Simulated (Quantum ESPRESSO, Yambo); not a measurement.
# FeS2 (Marcasite): G0W0 on several meshes in Yambo, part 2 of 2

Aim: the GW shift of FeS2 (Marcasite) against the k mesh.

Quantum ESPRESSO 7.5 and Yambo 5.3.0; PBE and many-body steps on it, plane waves. Known limits of the many-body steps: not at the basis limit; no spin polarisation; d states lean on the start; coarse k mesh.

So far. Step 4 (4×2×4): The gap on the mesh goes from 0.83 eV to 0.40 eV, a correction of −0.43 eV. Step 5 (Empty states on the mesh, 2×2×4 mesh, 239 bands): On this mesh the gap is 0.838 eV.

The database entry behind the starting cell differs from later determinations by our own check (an axis about 0.6 % short against later determinations), so it need not match the best structure at ambient conditions.

## Step 7: 2×2×4

This step: G0W0 on PBE, plane waves, norm-conserving pseudopotentials.

Input file gw10.in:

```
HF_and_locXC
gw0
dyson
ppa
em1d
rim_cut
RandQpts= 1000000
RandGvec= 1 RL
EXXRLvcs= 82 Ry
VXCRLvcs= 328 Ry
Chimod= "HARTREE"
% BndsRnXp
 1 | 239 |
%
NGsBlkXp= 10.5 Ry
% LongDrXp
 1 | 1 | 1 |
%
% GbndRnge
 1 | 239 |
%
DysSolver= "n"
ExtendOut
PPAPntXp= 27.21138 eV
% QPkrange
 5 | 5 | 27 | 30 |
 6 | 6 | 27 | 30 |
 1 | 1 | 27 | 30 |
%
```

The run is started by

```bash
> OMP_NUM_THREADS=1 mpirun -n 16 yambo -F gw10.in -J gw10 -C gw10 > gw10.log
```

Log:

```text
 Yambo, version 5.3.0

 [02] CORE Variables Setup
 =========================

  [... cell, symmetries and grids as in the set-up ...]

  [02.05] Energies & Occupations
  ==============================

  [X] === General ===
  [X] Electronic Temperature                        :  0.000000  0.000000 [eV K]
  [X] Bosonic    Temperature                        :  0.000000  0.000000 [eV K]
  [X] Finite Temperature mode                       : no
  [X] El. density                                   :  0.69436E+24 [cm-3]
  [X] Fermi Level                                   :  12.72966 [eV]

  [X] === Gaps and Widths ===
  [X] Conduction Band Min                           :  0.837769 [eV]
  [X] Valence Band Max                              :  0.000000 [eV]
  [X] Filled Bands                                  :  28
  [X] Empty Bands                                   :   29  239
  [X] Direct Gap                                    :  1.171309 [eV]
  [X] Direct Gap localized at k                     :   6
  [X] Indirect Gap                                  :  0.837769 [eV]
  [X] Indirect Gap between kpts                     :   5   6
  [X] Last valence band width                       :  0.916015 [eV]
  [X] 1st conduction band width                     :  0.947475 [eV]

 [03] Transferred momenta grid and indexing
 ==========================================

 IBZ Q-points                                      :  12
 BZ  Q-points                                      :  16

 K/Q-points units:
 rlu = crystal or reduced units; cc = cartesian coordinates; iku = interal k-units

 Q [ 1]         [rlu]:  0.000000  0.000000  0.000000
 Q [ 2]         [rlu]:  0.000000  0.000000  0.250000
 Q [ 3]         [rlu]:  0.000000  0.000000 -0.500000
[...]
PP Number of Atomic Species                      :  2
  NLCC RL compoments                               :   54623

 [xc] E_xc :  -35.11287 [Ha]
      E_xc :  -70.22574 [Ry]

  Local XC kind (lXC) : Perdew, Burke & Ernzerhof(X)+Perdew, Burke & Ernzerhof(C)
  Non-Local XC kind (nlXC) : Hartree-Fock

  Corrections @ K [1] :  [eV]
 <27|nlXC|27> = -30.31180  0.16093E-16 <27|lXC|27> = -26.41610 -0.37770E-15
 <28|nlXC|28> = -27.62397  0.30708E-16 <28|lXC|28> = -25.54324 -0.18915E-15
 <29|nlXC|29> = -9.522376 -0.50655E-17 <29|lXC|29> = -13.29093 -0.37763E-15
[...]
Corrections @ K [5] :  [eV]
[...]
Corrections @ K [6] :  [eV]
[...]
<29|nlXC|29> = -21.29790 -0.73022E-17 <29|lXC|29> = -26.79776 -0.23537E-16
 <30|nlXC|30> = -21.29521  0.35780E-17 <30|lXC|30> = -26.79784 -0.26167E-19

 [08] Dyson equation: Newton solver
 ==================================

  [08.01] G0W0 (W PPA)
  ====================

  [  GW  ] Bands range     :    1  239
  [GW/PPA] G damping       :  0.100000 [eV]

  QP @ state[ 1 ] K range:  1  1
  QP @ state[ 1 ] b range:  27  30
  QP @ state[ 2 ] K range:   5   6
  QP @ state[ 2 ] b range:  27  30

   Sc/G bands                                       :    1  239
   Sc/G damping                                     :  0.100000 ev
   Sc bands terminator                              : no
   Sx RL components                                 :   6815

   QP @ state[ 1 ] K range                          :  1  1
   QP @ state[ 1 ] b range                          :  27  30
   QP @ state[ 2 ] K range                          :   5   6
   QP @ state[ 2 ] b range                          :  27  30
   GF energies kind                                 : Perdew, Burke & Ernzerhof(X)+Perdew, Burke & Ernzerhof(C)
   GF WF`s kind                                     : Perdew, Burke & Ernzerhof(X)+Perdew, Burke & Ernzerhof(C)
   Xs energies kind                                 : Perdew, Burke & Ernzerhof(X)+Perdew, Burke & Ernzerhof(C)
   Xs WF`s kind                                     : Perdew, Burke & Ernzerhof(X)+Perdew, Burke & Ernzerhof(C)

 [11] Game Over & Game summary
```

This step gave:

| Item | Value |
| --- | --- |
| G0W0 gap on the points computed | 0.4198 eV |
| starting gap on the mesh | 0.8378 eV |
| k of the valence top | 0, -0.5, 0.25 |
| k of the conduction bottom | 0, 0, 0 |
| least direct G0W0 gap on the computed points | 0.8182 eV |
| Z at the valence top | 0.7245 |
| Z at the conduction bottom | 0.7855 |

Against G0W0 in Yambo (4×2×4 mesh, 239 bands, screening to 142.9 eV, Godby-Needs plasmon pole), the gap moves by +0.022 eV.

## Step 8: Empty states on the mesh, 4×4×6 mesh, 239 bands

This step: Quantum ESPRESSO 7.5; DFT, PBE, plane waves, norm-conserving pseudopotentials.

Input file pw.in:

```
&control
  calculation = 'nscf'
  prefix = 'x'
  outdir = 'o'
  pseudo_dir = 'pseudo'
/
&system
  ibrav = 0
  nat = 6
  ntyp = 2
  ecutwfc = 82.0
  nbnd = 239
  force_symmorphic = .true.
/
&electrons
  conv_thr = 1e-9
  electron_maxstep = 80
  diago_full_acc = .true.
  diago_thr_init = 5e-6
/
ATOMIC_SPECIES
  Fe 55.845 Fe.upf
  S 32.06 S.upf
CELL_PARAMETERS angstrom
  4.4400000000 0.0000000000 0.0000000000
  0.0000000000 5.3900000000 0.0000000000
  0.0000000000 0.0000000000 3.3700000000
ATOMIC_POSITIONS crystal
  Fe 0.0000000000 0.0000000000 0.0000000000
  Fe 0.5000000000 0.5000000000 0.5000000000
  S 0.2030000000 0.3750000000 0.0000000000
  S 0.2970000000 0.8750000000 0.5000000000
  S 0.7970000000 0.6250000000 0.0000000000
  S 0.7030000000 0.1250000000 0.5000000000
K_POINTS automatic
  4 4 6 0 0 0
```

The run is started by

```bash
> OMP_NUM_THREADS=1 mpirun -n 16 pw.x -nk 4 -in pw.in > pw.out
```

Log:

```text
[banner, memory and clock lines left out]
Program PWSCF v.7.5 starts

     Atomic positions and unit cell read from directory:
     o/x.save/

     Message from routine setup:
     using ibrav=0 with symmetry is DISCOURAGED, use correct ibrav instead

     bravais-lattice index     =            0
     lattice parameter (alat)  =       8.3904  a.u.
     unit-cell volume          =     544.2497 (a.u.)^3
     number of atoms/cell      =            6
     number of atomic types    =            2
     number of electrons       =        56.00
[...]
[... 18 further rows ...]
[...]
107.1912 107.7841 107.9509 107.9850 108.5564 109.5052 109.5199

          k = 0.0000 0.0000 0.4392 (  6804 PWs)   bands (ev):

[...]
40.0261  41.1281  41.5657  42.1910  42.8082  44.3731  45.1294  45.1613
     [... 18 further rows ...]
   103.6675 104.0687 104.1082 104.6354 104.9467 105.2768 105.3962 105.7969
   106.0955 106.5014 107.1574 107.4230 107.4577 107.6702 108.5241

          k = 0.0000 0.0000-0.6588 (  6846 PWs)   bands (ev):

     [... further k-points ...]

     highest occupied, lowest unoccupied level (ev):    12.7151   13.5674

     XML data file, pseudopotentials, collected wavefunctions
```

Run time: 2.7 min. Hardware: 16 MPI ranks; peak memory 1.4 GiB.

This step gave:

| Property | Result |
| --- | --- |
| gap | 0.8523 eV |
| k of the valence top | 0.25, 0, 0.1667 |
| k of the conduction bottom | 0, -0.5, -0.5 |
| least direct gap | 1.128 eV |
| k points computed | 40 |
| lowest point of the top converged band, above the valence top | 94.0272 eV |

On this mesh the gap is 0.852 eV.

## Step 9: Conversion and set-up

This step: Yambo 5.3.0; conversion and set-up on PBE, plane waves, norm-conserving pseudopotentials.

The run is started by

```bash
> (cd o/x.save; p2y > p2y.log; mv SAVE ../..); yambo > setup.log
```

Log:

```text
 Yambo, version 5.3.0

 [02] CORE Variables Setup
 =========================

  [02.01] Unit cells
  ==================

  Cell kind             :  Unknown
  Atoms in the cell     :  Fe  S
  number of Fe atoms    :  2
  number of S  atoms    :   4

  List of atomic masses
  Mass of Fe    :  55.84500
  Mass of S     :  32.06000

  List of atomic coordinates    : [cc]
  Fe1       :  0.000000  0.000000  0.000000  order 1
  Fe2       :  4.195192  5.092812  3.184189  order 2
  S1       :  1.703248  3.819609  0.000000  order 3
  S2       :  2.491944  8.912421  3.184189  order 4
[...]
K/Q-points units:
 rlu = crystal or reduced units; cc = cartesian coordinates; iku = interal k-units

 Q [ 1]         [rlu]:  0.000000  0.000000  0.000000
 Q [ 2]         [rlu]:  0.000000  0.000000  0.166667
 Q [ 3]         [rlu]:  0.000000  0.000000  0.333333
[...]
Q [ 8]         [rlu]:  0.000000  0.250000 -0.500000
 Q [ 9]         [rlu]:  0.000000 -0.500000  0.000000
 Q [10]         [rlu]:  0.000000 -0.500000  0.166667
     [... 28 further rows ...]
 Q [39]         [rlu]: -0.250000  0.250000 -0.333333
 Q [40]         [rlu]: -0.250000  0.250000  0.500000

  [03.01] X indexes
  =================

   [03.01.01] Sigma indexes
   ========================

 [06] Game Over & Game summary
```

## Step 10: 4×4×6

This step: G0W0 on PBE, plane waves, norm-conserving pseudopotentials.

gw11.in, as its differences from gw10.in of step 7:

```diff
@@ -25,4 +25,5 @@
 % QPkrange
- 5 | 5 | 27 | 30 |
- 6 | 6 | 27 | 30 |
+ 14 | 14 | 27 | 30 |
+ 12 | 12 | 27 | 30 |
+ 11 | 11 | 27 | 30 |
  1 | 1 | 27 | 30 |
```

The run is started by

```bash
> OMP_NUM_THREADS=1 mpirun -n 16 yambo -F gw11.in -J gw11 -C gw11 > gw11.log
```

Log:

```text
 Yambo, version 5.3.0

 [02] CORE Variables Setup
 =========================

  [... cell, symmetries and grids as in the set-up ...]

  [02.05] Energies & Occupations
  ==============================

  [X] === General ===
  [X] Electronic Temperature                        :  0.000000  0.000000 [eV K]
  [X] Bosonic    Temperature                        :  0.000000  0.000000 [eV K]
  [X] Finite Temperature mode                       : no
  [X] El. density                                   :  0.69436E+24 [cm-3]
[...]
QP @ state[ 2 ] b range                          :  27  30
   QP @ state[ 3 ] K range                          :  14  14
   QP @ state[ 3 ] b range                          :  27  30
   GF energies kind                                 : Perdew, Burke & Ernzerhof(X)+Perdew, Burke & Ernzerhof(C)
   GF WF`s kind                                     : Perdew, Burke & Ernzerhof(X)+Perdew, Burke & Ernzerhof(C)
   Xs energies kind                                 : Perdew, Burke & Ernzerhof(X)+Perdew, Burke & Ernzerhof(C)
   Xs WF`s kind                                     : Perdew, Burke & Ernzerhof(X)+Perdew, Burke & Ernzerhof(C)

 [11] Game Over & Game summary
```

Numbers from this step:

```yaml
g0w0_gap_on_the_mesh: 0.4536 eV
starting_gap_on_the_mesh: 0.8523 eV
k_of_the_valence_top: 0, -0.5, 0.3333
k_of_the_conduction_bottom: 0, 0, 0
least_direct_g0w0_gap_on_the_computed_points: 0.8062 eV
```

Against G0W0 in Yambo (4×2×4 mesh, 239 bands, screening to 142.9 eV, Godby-Needs plasmon pole), the gap moves by +0.055 eV.

## Step 11: The runs together

| run | mesh | bands | screening cutoff (eV) | DFT gap (eV) | gap on the mesh (eV) | direct (eV) |
| --- | --- | --- | --- | --- | --- | --- |
| 4×2×4 | 4×2×4 | 239 | 142.9 | 0.829 | 0.398 | 0.815 |
| 2×2×4 | 2×2×4 | 239 | 142.9 | 0.838 | 0.420 | 0.818 |
| 4×4×6 | 4×4×6 | 239 | 142.9 | 0.852 | 0.454 | 0.806 |

## Step 12: What came out

| Item | Value |
| --- | --- |
| 4×2×4 | 0.398 eV |
| 2×2×4 | 0.420 eV |
| 4×4×6 | 0.454 eV |
| known limits | not at the basis limit; no spin polarisation; d states lean on the start; coarse k mesh |

What this shows: 2×2×4: +0.022 eV against 4×2×4, +0.009 eV of it in the start. 4×4×6: +0.055 eV against 4×2×4, +0.024 eV of it in the start. Bands and cutoff are finite, so the gap is not at the basis limit. The miss can reach some tenths of an eV and take either sign; the mesh is an error of its own. The 4×2×4 mesh is coarse for this cell, which bears on the long-range parts of exchange and screening. The runs have no spin polarisation. For a closed low-spin shell that is the natural state; where a d or f shell is open it is a constraint, and the gap is then not the crystal's own. With d states at the gap, one-shot GW leans hard on its start.

[Paths, hosts, dates, memory and timing lines, banners, echoed tables and standing remarks are left out of the program output.]

[Logs are printed without paths, hosts, clocks, repeated set-up lines and the standing remarks that a program may print on its own settings, such as how far it seeks lower states.]

[Runs of the session that timed out or met a known fault of the program may be left out.]

[Hosts, paths, dates, database ids (printed as entryN), source tags and the programs' standing remarks are cut or masked in the printed files.]
